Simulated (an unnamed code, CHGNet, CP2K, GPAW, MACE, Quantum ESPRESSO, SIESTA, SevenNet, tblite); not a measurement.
## SIESTA on H16C6Br2N2O (Pca2_1) (108 atoms): settings against a plane-wave reference

Wanted: SIESTA inputs and outputs for H16C6Br2N2O (Pca2_1) (108 atoms), checked against a plane-wave reference.

Program: SIESTA 5.4.2. Level of theory: the method is named at each step. Results are calculated unless marked as measured.

## Step 1: Set-up

The cell holds 108 atoms: 64 H, 24 C, 8 Br, 8 N and 4 O. Its edges and angles: a = 12.383 Å, b = 8.319 Å, c = 9.881 Å, α = 90.0°, β = 90.0°, γ = 90.0°. It derives from H16C6Br2N2O (Pca2_1), repeated 1×1×1. H16C6Br2N2O, space group Pca2_1, structure from the Crystallography Open Database, 1 x 1 x 1 conventional cells; every coordinate displaced by a Gaussian of 0.02 Å; bonds to H set to neutron lengths (C-H 1.089, N-H 1.015, O-H 0.983, B-H 1.19 Å) where the listed ones are shorter. Then every atom was moved at random, 0.03 Å r.m.s. a Cartesian component (hydrogen 0.6 of that).

The yardstick, on the same geometry:

* method: Kohn-Sham DFT, PBE, PAW, plane waves (unnamed code); cutoff 420 eV, Γ point, fermi-dirac smearing of 0.05 eV; PAW set soft_2
* r.m.s. force component: 1.288 eV/Å
* longest force: 6.811 eV/Å
* pressure: 3.153 GPa
* gap (highest filled to lowest empty level): 4.743 eV
* SCF cycles: 9
* time: 9.1 s on 8 threads of Arm Neoverse V1, shared host
* CPU time: 43 s

## Step 2: PBE, DZP, shift 0.01 Ry, mesh 500 Ry

Method: Kohn-Sham DFT, PBE, PseudoDojo 0.4.1 norm-conserving pseudopotentials (converted to PSML), numerical atomic orbitals (DZP), diagonalisation.

The .psml files are PseudoDojo norm-conserving potentials that we converted to this format, checked against plane waves on the same files for H, C, O, Si, Ge and Ca alone.

input.fdf reads:

```
SystemLabel cell
NumberOfAtoms 108
NumberOfSpecies 5
%block ChemicalSpeciesLabel
  1 1 H
  2 6 C
  3 35 Br
  4 7 N
  5 8 O
%endblock ChemicalSpeciesLabel
LatticeConstant 1.0 Ang
%block LatticeVectors
  12.38280 0.00000 0.00000
  0.00000 8.31850 0.00000
  0.00000 0.00000 9.88060
%endblock LatticeVectors
PAO.BasisSize DZP
PAO.EnergyShift 0.01 Ry
XC.Functional GGA
XC.Authors PBE
MeshCutoff 500 Ry
%block kgrid_Monkhorst_Pack
  1 0 0 0.0
  0 1 0 0.0
  0 0 1 0.0
%endblock kgrid_Monkhorst_Pack
SolutionMethod diagon
OccupationFunction FD
ElectronicTemperature 580 K
SCF.Mixer.Method Pulay
SCF.Mixer.Weight 0.15
SCF.Mixer.History 8
SCF.Mix Hamiltonian
MaxSCFIterations 300
SCF.DM.Tolerance 1e-04
SCF.H.Tolerance 1.0e-3 eV
WriteForces T
Write.HirshfeldPop T
Write.VoronoiPop T
Write.DM F
Write.H F
XML.Write F
AtomicCoordinatesFormat Fractional
%block AtomicCoordinatesAndAtomicSpecies
  0.22144 0.73899 0.18703 1
  0.78389 0.26462 0.68975 1
  0.72101 0.27013 0.18947 1
  0.28038 0.74043 0.69151 1
  0.09438 0.68148 0.11614 1
  0.90695 0.31090 0.61186 1
  0.59719 0.32264 0.11389 1
  0.39824 0.68031 0.61695 1
  0.14217 0.47754 0.26698 1
  0.85918 0.52314 0.77226 1
  0.64130 0.52078 0.27058 1
  0.35785 0.47601 0.77884 1
  0.16843 0.61902 0.40021 1
  0.83327 0.38376 0.90126 1
  0.66903 0.38865 0.40215 1
  0.32837 0.61781 0.90409 1
  0.95374 0.63572 0.28635 1
  0.04033 0.36311 0.79073 1
  0.45749 0.35939 0.28947 1
  0.54561 0.63747 0.79206 1
  0.97787 0.46986 0.36870 1
  0.02021 0.53667 0.86699 1
  0.47907 0.53366 0.36664 1
  0.51747 0.46590 0.86392 1
  0.03775 0.64230 0.56548 1
  0.96154 0.36132 0.06412 1
  0.53817 0.35862 0.56671 1
  0.46057 0.63953 0.06537 1
  0.90386 0.60243 0.53029 1
  0.10069 0.39497 0.03144 1
  0.39823 0.39763 0.53178 1
  0.59740 0.60214 0.03002 1
  0.93524 0.87376 0.38346 1
  0.06674 0.12385 0.88759 1
  0.43264 0.12539 0.38536 1
  0.56682 0.86870 0.88118 1
  0.87927 0.86672 0.54852 1
  0.12219 0.12861 0.04413 1
  0.37988 0.13332 0.54291 1
  0.62296 0.86842 0.04612 1
  0.01853 0.06751 0.52324 1
  0.98208 0.93207 0.01831 1
  0.52103 0.92634 0.51443 1
  0.48434 0.06371 0.01980 1
  0.04711 0.93392 0.63770 1
  0.95088 0.06458 0.13897 1
  0.54723 0.06922 0.64138 1
  0.45367 0.94194 0.13930 1
  0.17651 0.80650 0.49282 1
  0.82015 0.19870 0.99140 1
  0.67831 0.19816 0.48930 1
  0.32066 0.80255 0.98983 1
  0.20625 0.00586 0.53136 1
  0.79224 0.99969 0.03420 1
  0.70883 0.98943 0.53421 1
  0.29339 0.00490 0.03476 1
[... 48 atom lines left out ...]
  0.08906 0.88476 0.24403 5
  0.90446 0.11957 0.74550 5
  0.58944 0.13178 0.24378 5
  0.40498 0.87620 0.73810 5
%endblock AtomicCoordinatesAndAtomicSpecies
```

Run with:

```sh
> OMP_NUM_THREADS=1 mpirun -np 2 siesta < input.fdf > output.txt
```

Output:

```text
Version         : 5.4.2
reinit: System Name:
reinit: System Label: cell
initatom: Reading input for the pseudopotentials and atomic orbitals ----------
Species number:   1 Atomic number:    1 Label: H
Species number:   2 Atomic number:    6 Label: C
Species number:   3 Atomic number:   35 Label: Br
Species number:   4 Atomic number:    7 Label: N
Species number:   5 Atomic number:    8 Label: O
Ground state valence configuration (from tables):   1s01  2p00  3d00  4f00
Ground state valence configuration (from tables):   2s02  2p02  3d00  4f00
Ground state valence configuration (from tables):   4s02  4p05  4d00  4f00
Ground state valence configuration (from tables):   2s02  2p03  3d00  4f00
Ground state valence configuration (from tables):   2s02  2p04  3d00  4f00
---- Processing specs for species: H
GGA--PBE XC_GGA_X_PBE--XC_GGA_C_PBE pb
---- Processing specs for species: C
GGA--PBE XC_GGA_X_PBE--XC_GGA_C_PBE pb
---- Processing specs for species: Br
GGA--PBE XC_GGA_X_PBE--XC_GGA_C_PBE pb
---- Processing specs for species: N
GGA--PBE XC_GGA_X_PBE--XC_GGA_C_PBE pb
---- Processing specs for species: O
GGA--PBE XC_GGA_X_PBE--XC_GGA_C_PBE pb
H pseudopotential only contains V_ls up to l=1 -- lmxkb reset.
C pseudopotential only contains V_ls up to l=1 -- lmxkb reset.
Br pseudopotential only contains V_ls up to l=2 -- lmxkb reset.
N pseudopotential only contains V_ls up to l=1 -- lmxkb reset.
O pseudopotential only contains V_ls up to l=2 -- lmxkb reset.
Using PAO.SplitTailNorm
%block ChemicalSpeciesLabel
    1    1 H                       # Species index, atomic number, species label
    2    6 C                       # Species index, atomic number, species label
    3   35 Br                      # Species index, atomic number, species label
    4    7 N                       # Species index, atomic number, species label
    5    8 O                       # Species index, atomic number, species label
%endblock ChemicalSpeciesLabel
[... lines left out ...]
Total number of electrons:   280.000000
[... lines left out ...]
outcell: Cell angles (23,13,12) (deg):     90.0000     90.0000     90.0000
outcell: Cell volume (Ang**3)        :   1017.7643
Gamma-point calculation with multiply-connected orbital pairs
Gamma-point calculation with multiply-connected orbital pairs
Folding of H and S implicitly performed
Folding of H and S implicitly performed
new_DM -- step:     1
Initializing Density Matrix...
Attempting to read DM from file... Failed...
DM filled with atomic data:
InitMesh: MESH = 180 x 120 x 144 = 3110400
InitMesh: Mesh cutoff (required, used) =   500.000   575.141 Ry
stepf: Fermi-Dirac step function
        iscf     Eharris(eV)        E_KS(eV)     FreeEng(eV)     dDmax    Ef(eV) dHmax(eV)
   scf:    1   -12477.253462   -12424.508028   -12424.508028  1.914262 -4.092992  3.480990
   scf:    2   -12430.557375   -12427.667310   -12427.667310  0.052690 -3.908810  2.430752
   scf:    3   -12432.984450   -12431.067084   -12431.067084  0.135342 -3.550723  0.709885
[...]
scf:   10   -12431.296667   -12431.296664   -12431.296664  0.000108 -3.454382  0.001132
   scf:   11   -12431.296665   -12431.296665   -12431.296665  0.000072 -3.454453  0.000380
SCF Convergence by DM+H criterion
max |DM_out - DM_in|         :     0.0000719638
max |H_out - H_in|      (eV) :     0.0003796801
SCF cycle converged after 11 iterations
Using DM_out to compute the final energy and forces
siesta: E_KS(eV) =           -12431.2967
siesta: E_KS - E_eggbox =    -12431.2967
siesta: Atomic forces (eV/Ang):
     1    0.434884   -0.105050   -0.151934
     2   -1.068954    0.509805   -0.465044
     3    2.146759   -0.241132   -0.272891
[...]
107   -0.086143   -2.680046    0.507655
   108    2.110667   -0.103835   -0.128377
----------------------------------------
   Tot    0.001070   -0.000135    0.000803
----------------------------------------
   Max    6.710484
   Res    1.466382    sqrt( Sum f_i^2 / 3N )
----------------------------------------
   Max    6.710484    constrained
Stress tensor Voigt[x,y,z,yz,xz,xy] (kbar):      -44.48      -50.97      -50.57       -0.23        1.94       -8.45
(Free)E + p*V (eV/cell)   -12400.3768
Target enthalpy (eV/cell)   -12431.2967
siesta: Program's energy decomposition (eV):
siesta: Ebs     =     -3745.775541
siesta: Eions   =     20564.868607
siesta: Ena     =      5541.233467
siesta: Ekin    =      7406.336295
siesta: Enl     =      -325.527431
siesta: DEna    =      -236.872164
siesta: DUscf   =        27.358576
siesta: Ex      =     -3939.919457
siesta: Ec      =      -339.037343
siesta: Exc     =     -4278.956800
siesta: Eharris =    -12431.296665
siesta: Etot    =    -12431.296665
siesta: FreeEng =    -12431.296665
siesta: Final energy (eV):
siesta:  Band Struct. =   -3745.775541
siesta:       Kinetic =    7406.336295
siesta:       Hartree =    5638.566339
siesta:         Exch. =   -3939.919457
siesta:         Corr. =    -339.037343
siesta:   Exch.-corr. =   -4278.956800
siesta:  Ion-electron =  -18040.731089
siesta:       Ion-ion =   -3156.511410
siesta:         Total =  -12431.296665
siesta:         Fermi =      -3.454453
siesta: Stress tensor (static) (eV/Ang**3):
siesta:    -0.027764   -0.005277    0.001213
siesta:    -0.005277   -0.031814   -0.000142
siesta:     0.001213   -0.000142   -0.031564
siesta: Cell volume =       1017.764263 Ang**3
siesta: Pressure (static):
siesta:                Solid            Molecule  Units
siesta:           0.00033088          0.00077737  Ry/Bohr**3
siesta:           0.03038022          0.07137488  eV/Ang**3
siesta:          48.67448343        114.35517132  kBar
    Orbital volume contribution        =          31.273968 eV
    (Free)E + p_basis*V_orbitals       =      -12400.022697 eV
    (Free)Eharris+ p_basis*V_orbitals  =      -12400.022697 eV
Hirshfeld Atomic Populations:
Atom #   charge [q] valence [e]  Species
     1     0.014425    0.985575  H
     2     0.008830    0.991170  H
     3     0.008480    0.991520  H
[...]
65     0.018537    3.981463  C
    66     0.017402    3.982598  C
    67     0.006920    3.993080  C
[...]
89    -0.222669    7.222669  Br
    90    -0.241715    7.241715  Br
    91    -0.241207    7.241207  Br
[...]
97     0.054613    4.945387  N
    98     0.052961    4.947039  N
    99     0.054311    4.945689  N
[...]
105    -0.076518    6.076518  O
   106    -0.083145    6.083145  O
   107    -0.068979    6.068979  O
[...]
--------------------
 Total     0.000004
Voronoi Atomic Populations:
Atom #   charge [q] valence [e]  Species
[...]
63    -0.020067    1.020067  H
    64    -0.042515    1.042515  H
[...]
87     0.066270    3.933730  C
    88     0.061206    3.938794  C
[...]
95    -0.319605    7.319605  Br
    96    -0.341563    7.341563  Br
[...]
103     0.055529    4.944471  N
   104     0.062184    4.937816  N
[...]
107    -0.091043    6.091043  O
   108    -0.114175    6.114175  O
--------------------
 Total     0.000004
```

Banners, paths, timers and routine set-up lines are dropped from the logs unmarked, and long logs keep their key lines alone; longer cuts are marked.

Against the reference:

* r.m.s. force component: 1.466 eV/Å
* r.m.s. difference of force components: 366.5 meV/Å
* longest difference of force vectors: 1005 meV/Å
* force difference over r.m.s. force: 28.45 %
* slope of forces against the reference's: 1.107
* correlation of force components: 0.9729
* gap (highest filled to lowest empty level): 4.748 eV
* gap difference: 0.0057 eV
* pressure: 4.867 GPa
* pressure difference: 1.714 GPa

This run lies far from the reference in forces at the same functional.

Length of the force difference by element (eV/Å):

| element | atoms | mean | most |
| --- | --- | --- | --- |
| Br | 8 | 0.042 | 0.072 |
| C | 24 | 0.59 | 0.82 |
| H | 64 | 0.69 | 1.0 |
| N | 8 | 0.53 | 0.77 |
| O | 4 | 0.38 | 0.44 |

Levels nearest the highest filled one (eV from it): -0.51, -0.43, -0.38, -0.32, -0.28, -0.23, -0.23, -0.19, -0.14, -0.10, -0.09, 0.00, 4.75, 5.23, 5.35, 5.43, 5.56, 5.57, 5.62, 5.69, 5.73, 5.82, 5.93, 6.05.

Local excerpt of 12 atoms (numbers count through the whole input) about Br96, whose charge lies farthest from its element's mean; x, y, z are measured from there.

| atom | x | y | z | distance (Å) | bonds | Hirshfeld charge (e) | Fx | Fy | Fz (eV/Å) |
| --- | --- | --- | --- | --- | --- | --- | --- | --- | --- |
| Br96 | 0.00 | 0.00 | 0.00 | 0.00 | 0 | -0.40 | -0.13 | -0.02 | 0.06 |
| H18 | -1.68 | 0.34 | 1.68 | 2.40 | 1 | 0.07 | 2.46 | -0.74 | -2.34 |
| H53 | 0.38 | -2.63 | -0.89 | 2.80 | 1 | 0.03 | 0.30 | 0.64 | 0.76 |
| H31 | 2.75 | 0.63 | -0.88 | 2.96 | 1 | 0.03 | -0.44 | -0.06 | 0.17 |
| H12 | 2.25 | 1.28 | 1.56 | 3.03 | 1 | 0.03 | -0.97 | -2.74 | -1.02 |
| H41 | -1.95 | -2.12 | -0.97 | 3.03 | 1 | 0.09 | -0.23 | 1.22 | -0.32 |
| H39 | 2.53 | -1.57 | -0.77 | 3.07 | 1 | 0.03 | -0.50 | -0.50 | 0.73 |
| H25 | -1.71 | 2.66 | -0.55 | 3.21 | 1 | 0.01 | 0.86 | -0.66 | 0.75 |
| H13 | -0.09 | 2.47 | -2.18 | 3.30 | 1 | 0.02 | 0.52 | -0.37 | 0.51 |
| H6 | -3.33 | -0.09 | -0.09 | 3.33 | 1 | 0.01 | 1.88 | 0.43 | -3.10 |
| N98 | -2.20 | 0.79 | 2.39 | 3.34 | 4 | 0.05 | -0.68 | -0.78 | 1.86 |
| H34 | -1.35 | -1.65 | 2.63 | 3.39 | 1 | 0.01 | -0.04 | -0.65 | -0.76 |

Forces lie 28 % from the reference's.

## Step 3: PBE, SZ, shift 0.02 Ry, mesh 500 Ry

Method: Kohn-Sham DFT, PBE, PseudoDojo 0.4.1 norm-conserving pseudopotentials (converted to PSML), numerical atomic orbitals (SZ), diagonalisation.

input.fdf: that of step 2 with these lines changed.

```diff
@@ -16,4 +16,4 @@
 %endblock LatticeVectors
-PAO.BasisSize DZP
-PAO.EnergyShift 0.01 Ry
+PAO.BasisSize SZ
+PAO.EnergyShift 0.02 Ry
 XC.Functional GGA
```

Run with:

```sh
> OMP_NUM_THREADS=1 siesta < input.fdf > output.txt
```

Output:

```text
Version         : 5.4.2
reinit: System Name:
reinit: System Label: cell
initatom: Reading input for the pseudopotentials and atomic orbitals ----------
Species number:   1 Atomic number:    1 Label: H
Species number:   2 Atomic number:    6 Label: C
Species number:   3 Atomic number:   35 Label: Br
Species number:   4 Atomic number:    7 Label: N
[... lines left out ...]
SCF Convergence by DM+H criterion
[... lines left out ...]
SCF cycle converged after 12 iterations
[... lines left out ...]
   Max   10.899390
[... lines left out ...]
   Max   10.899390    constrained
Stress tensor Voigt[x,y,z,yz,xz,xy] (kbar):     -169.71     -187.96     -176.04       -3.61        4.54      -12.30
[... lines left out ...]
siesta: FreeEng =    -12313.569738
[... lines left out ...]
siesta:         Fermi =      -0.810664
[... lines left out ...]
siesta:         177.90528434        414.74464728  kBar
[... lines left out ...]
    89    -0.350295    7.350295  Br
    90    -0.396360    7.396360  Br
    91    -0.395562    7.395562  Br
[...]
97     0.077085    4.922915  N
    98     0.078689    4.921311  N
    99     0.077815    4.922185  N
[...]
105    -0.120281    6.120281  O
   106    -0.144794    6.144794  O
   107    -0.116504    6.116504  O
[...]
--------------------
 Total    -0.000009
Voronoi Atomic Populations:
Atom #   charge [q] valence [e]  Species
[...]
63    -0.018512    1.018512  H
    64    -0.043885    1.043885  H
[...]
87     0.110293    3.889707  C
    88     0.108805    3.891195  C
[...]
95    -0.491747    7.491747  Br
    96    -0.539463    7.539463  Br
[...]
103     0.075015    4.924985  N
   104     0.075249    4.924751  N
[...]
107    -0.136912    6.136912  O
   108    -0.153460    6.153460  O
--------------------
 Total    -0.000009
```

Numbers from this run, and their distance from the reference:

```yaml
r_m_s_force_component: 2.915 eV/Å
r_m_s_difference_of_force_components: 2200 meV/Å
longest_difference_of_force_vectors: 6719 meV/Å
force_difference_over_r_m_s_force: 170.7 %
slope_of_forces_against_the_reference_s: 1.602
correlation_of_force_components: 0.708
spacing_of_highest_filled_and_lowest_empty_level: 2.684 eV
gap_difference: -2.059 eV
pressure: 17.79 GPa
pressure_difference: 14.64 GPa
```

This is a coarse setting, run to see what it loses.

Against the first run (28 %), the force difference from the reference is 171 %.

## Step 4: PBE, SZ, shift 0.01 Ry, mesh 500 Ry

Method: Kohn-Sham DFT, PBE, PseudoDojo 0.4.1 norm-conserving pseudopotentials (converted to PSML), numerical atomic orbitals (SZ), diagonalisation.

input.fdf: that of step 3 with these lines changed.

```diff
@@ -17,3 +17,3 @@
 PAO.BasisSize SZ
-PAO.EnergyShift 0.02 Ry
+PAO.EnergyShift 0.01 Ry
 XC.Functional GGA
```

Output:

```text
Version         : 5.4.2
reinit: System Name:
reinit: System Label: cell
initatom: Reading input for the pseudopotentials and atomic orbitals ----------
Species number:   1 Atomic number:    1 Label: H
Species number:   2 Atomic number:    6 Label: C
Species number:   3 Atomic number:   35 Label: Br
Species number:   4 Atomic number:    7 Label: N
Species number:   5 Atomic number:    8 Label: O
Ground state valence configuration (from tables):   1s01  2p00  3d00  4f00
Ground state valence configuration (from tables):   2s02  2p02  3d00  4f00
Ground state valence configuration (from tables):   4s02  4p05  4d00  4f00
Ground state valence configuration (from tables):   2s02  2p03  3d00  4f00
Ground state valence configuration (from tables):   2s02  2p04  3d00  4f00
[... lines left out ...]
stepf: Fermi-Dirac step function
        iscf     Eharris(eV)        E_KS(eV)     FreeEng(eV)     dDmax    Ef(eV) dHmax(eV)
[... lines left out ...]
SCF Convergence by DM+H criterion
[... lines left out ...]
SCF cycle converged after 12 iterations
[... lines left out ...]
   Max   10.898314
[... lines left out ...]
   Max   10.898314    constrained
Stress tensor Voigt[x,y,z,yz,xz,xy] (kbar):     -189.97     -207.39     -192.57       -3.65        4.65      -12.37
[... lines left out ...]
siesta: FreeEng =    -12318.303586
[... lines left out ...]
siesta:         Fermi =      -1.851324
siesta: Stress tensor (static) (eV/Ang**3):
siesta:    -0.118573   -0.007718    0.002902
siesta:    -0.007718   -0.129445   -0.002280
siesta:     0.002902   -0.002280   -0.120192
siesta: Cell volume =       1017.764263 Ang**3
siesta: Pressure (static):
siesta:                Solid            Molecule  Units
siesta:           0.00133677          0.00297631  Ry/Bohr**3
siesta:           0.12273662          0.27327176  eV/Ang**3
siesta:         196.64574599        437.82962187  kBar
    Orbital volume contribution        =          14.697873 eV
    (Free)E + p_basis*V_orbitals       =      -12303.605713 eV
    (Free)Eharris+ p_basis*V_orbitals  =      -12303.605713 eV
Hirshfeld Atomic Populations:
Atom #   charge [q] valence [e]  Species
     1     0.027429    0.972571  H
     2     0.020637    0.979363  H
     3     0.019116    0.980884  H
[...]
65     0.033433    3.966567  C
    66     0.039717    3.960283  C
    67     0.030790    3.969210  C
[...]
89    -0.353499    7.353499  Br
    90    -0.396955    7.396955  Br
    91    -0.395772    7.395772  Br
[...]
97     0.052130    4.947870  N
    98     0.053090    4.946910  N
    99     0.052904    4.947096  N
[...]
105    -0.129687    6.129687  O
   106    -0.153277    6.153277  O
   107    -0.126161    6.126161  O
[...]
--------------------
 Total    -0.000005
Voronoi Atomic Populations:
Atom #   charge [q] valence [e]  Species
[...]
63    -0.002458    1.002458  H
    64    -0.026755    1.026755  H
[...]
87     0.086499    3.913501  C
    88     0.085462    3.914538  C
[...]
95    -0.494415    7.494415  Br
    96    -0.538716    7.538716  Br
[...]
103     0.028923    4.971077  N
   104     0.027961    4.972039  N
[...]
107    -0.144229    6.144229  O
   108    -0.160822    6.160822  O
--------------------
 Total    -0.000005
```

Against the reference:

```yaml
r_m_s_force_component: 2.973 eV/Å
r_m_s_difference_of_force_components: 2269 meV/Å
longest_difference_of_force_vectors: 6707 meV/Å
force_difference_over_r_m_s_force: 176.1 %
slope_of_forces_against_the_reference_s: 1.613
correlation_of_force_components: 0.6988
spacing_of_highest_filled_and_lowest_empty_level: 2.839 eV
gap_difference: -1.903 eV
pressure: 19.66 GPa
pressure_difference: 16.51 GPa
```

This is a coarse setting, run to see what it loses.

Against the first run (28 %), the force difference from the reference is 176 %, with 240 basis functions against 892: the smaller basis costs accuracy.

(Part 1 of 2 ends here.)

[Also dropped from logs without a mark: logging warnings of Python, and SIESTA's first energy breakdown and zero terms.]

[Logs are printed without paths, hosts, clocks, repeated set-up lines and the standing remarks that a program may print on its own settings, such as how far it seeks lower states.]

[Hosts, paths, dates, database ids (printed as entryN), source tags and the programs' standing remarks are cut or masked in the printed files.]

[This study's Quantum ESPRESSO runs used version 7.5.]
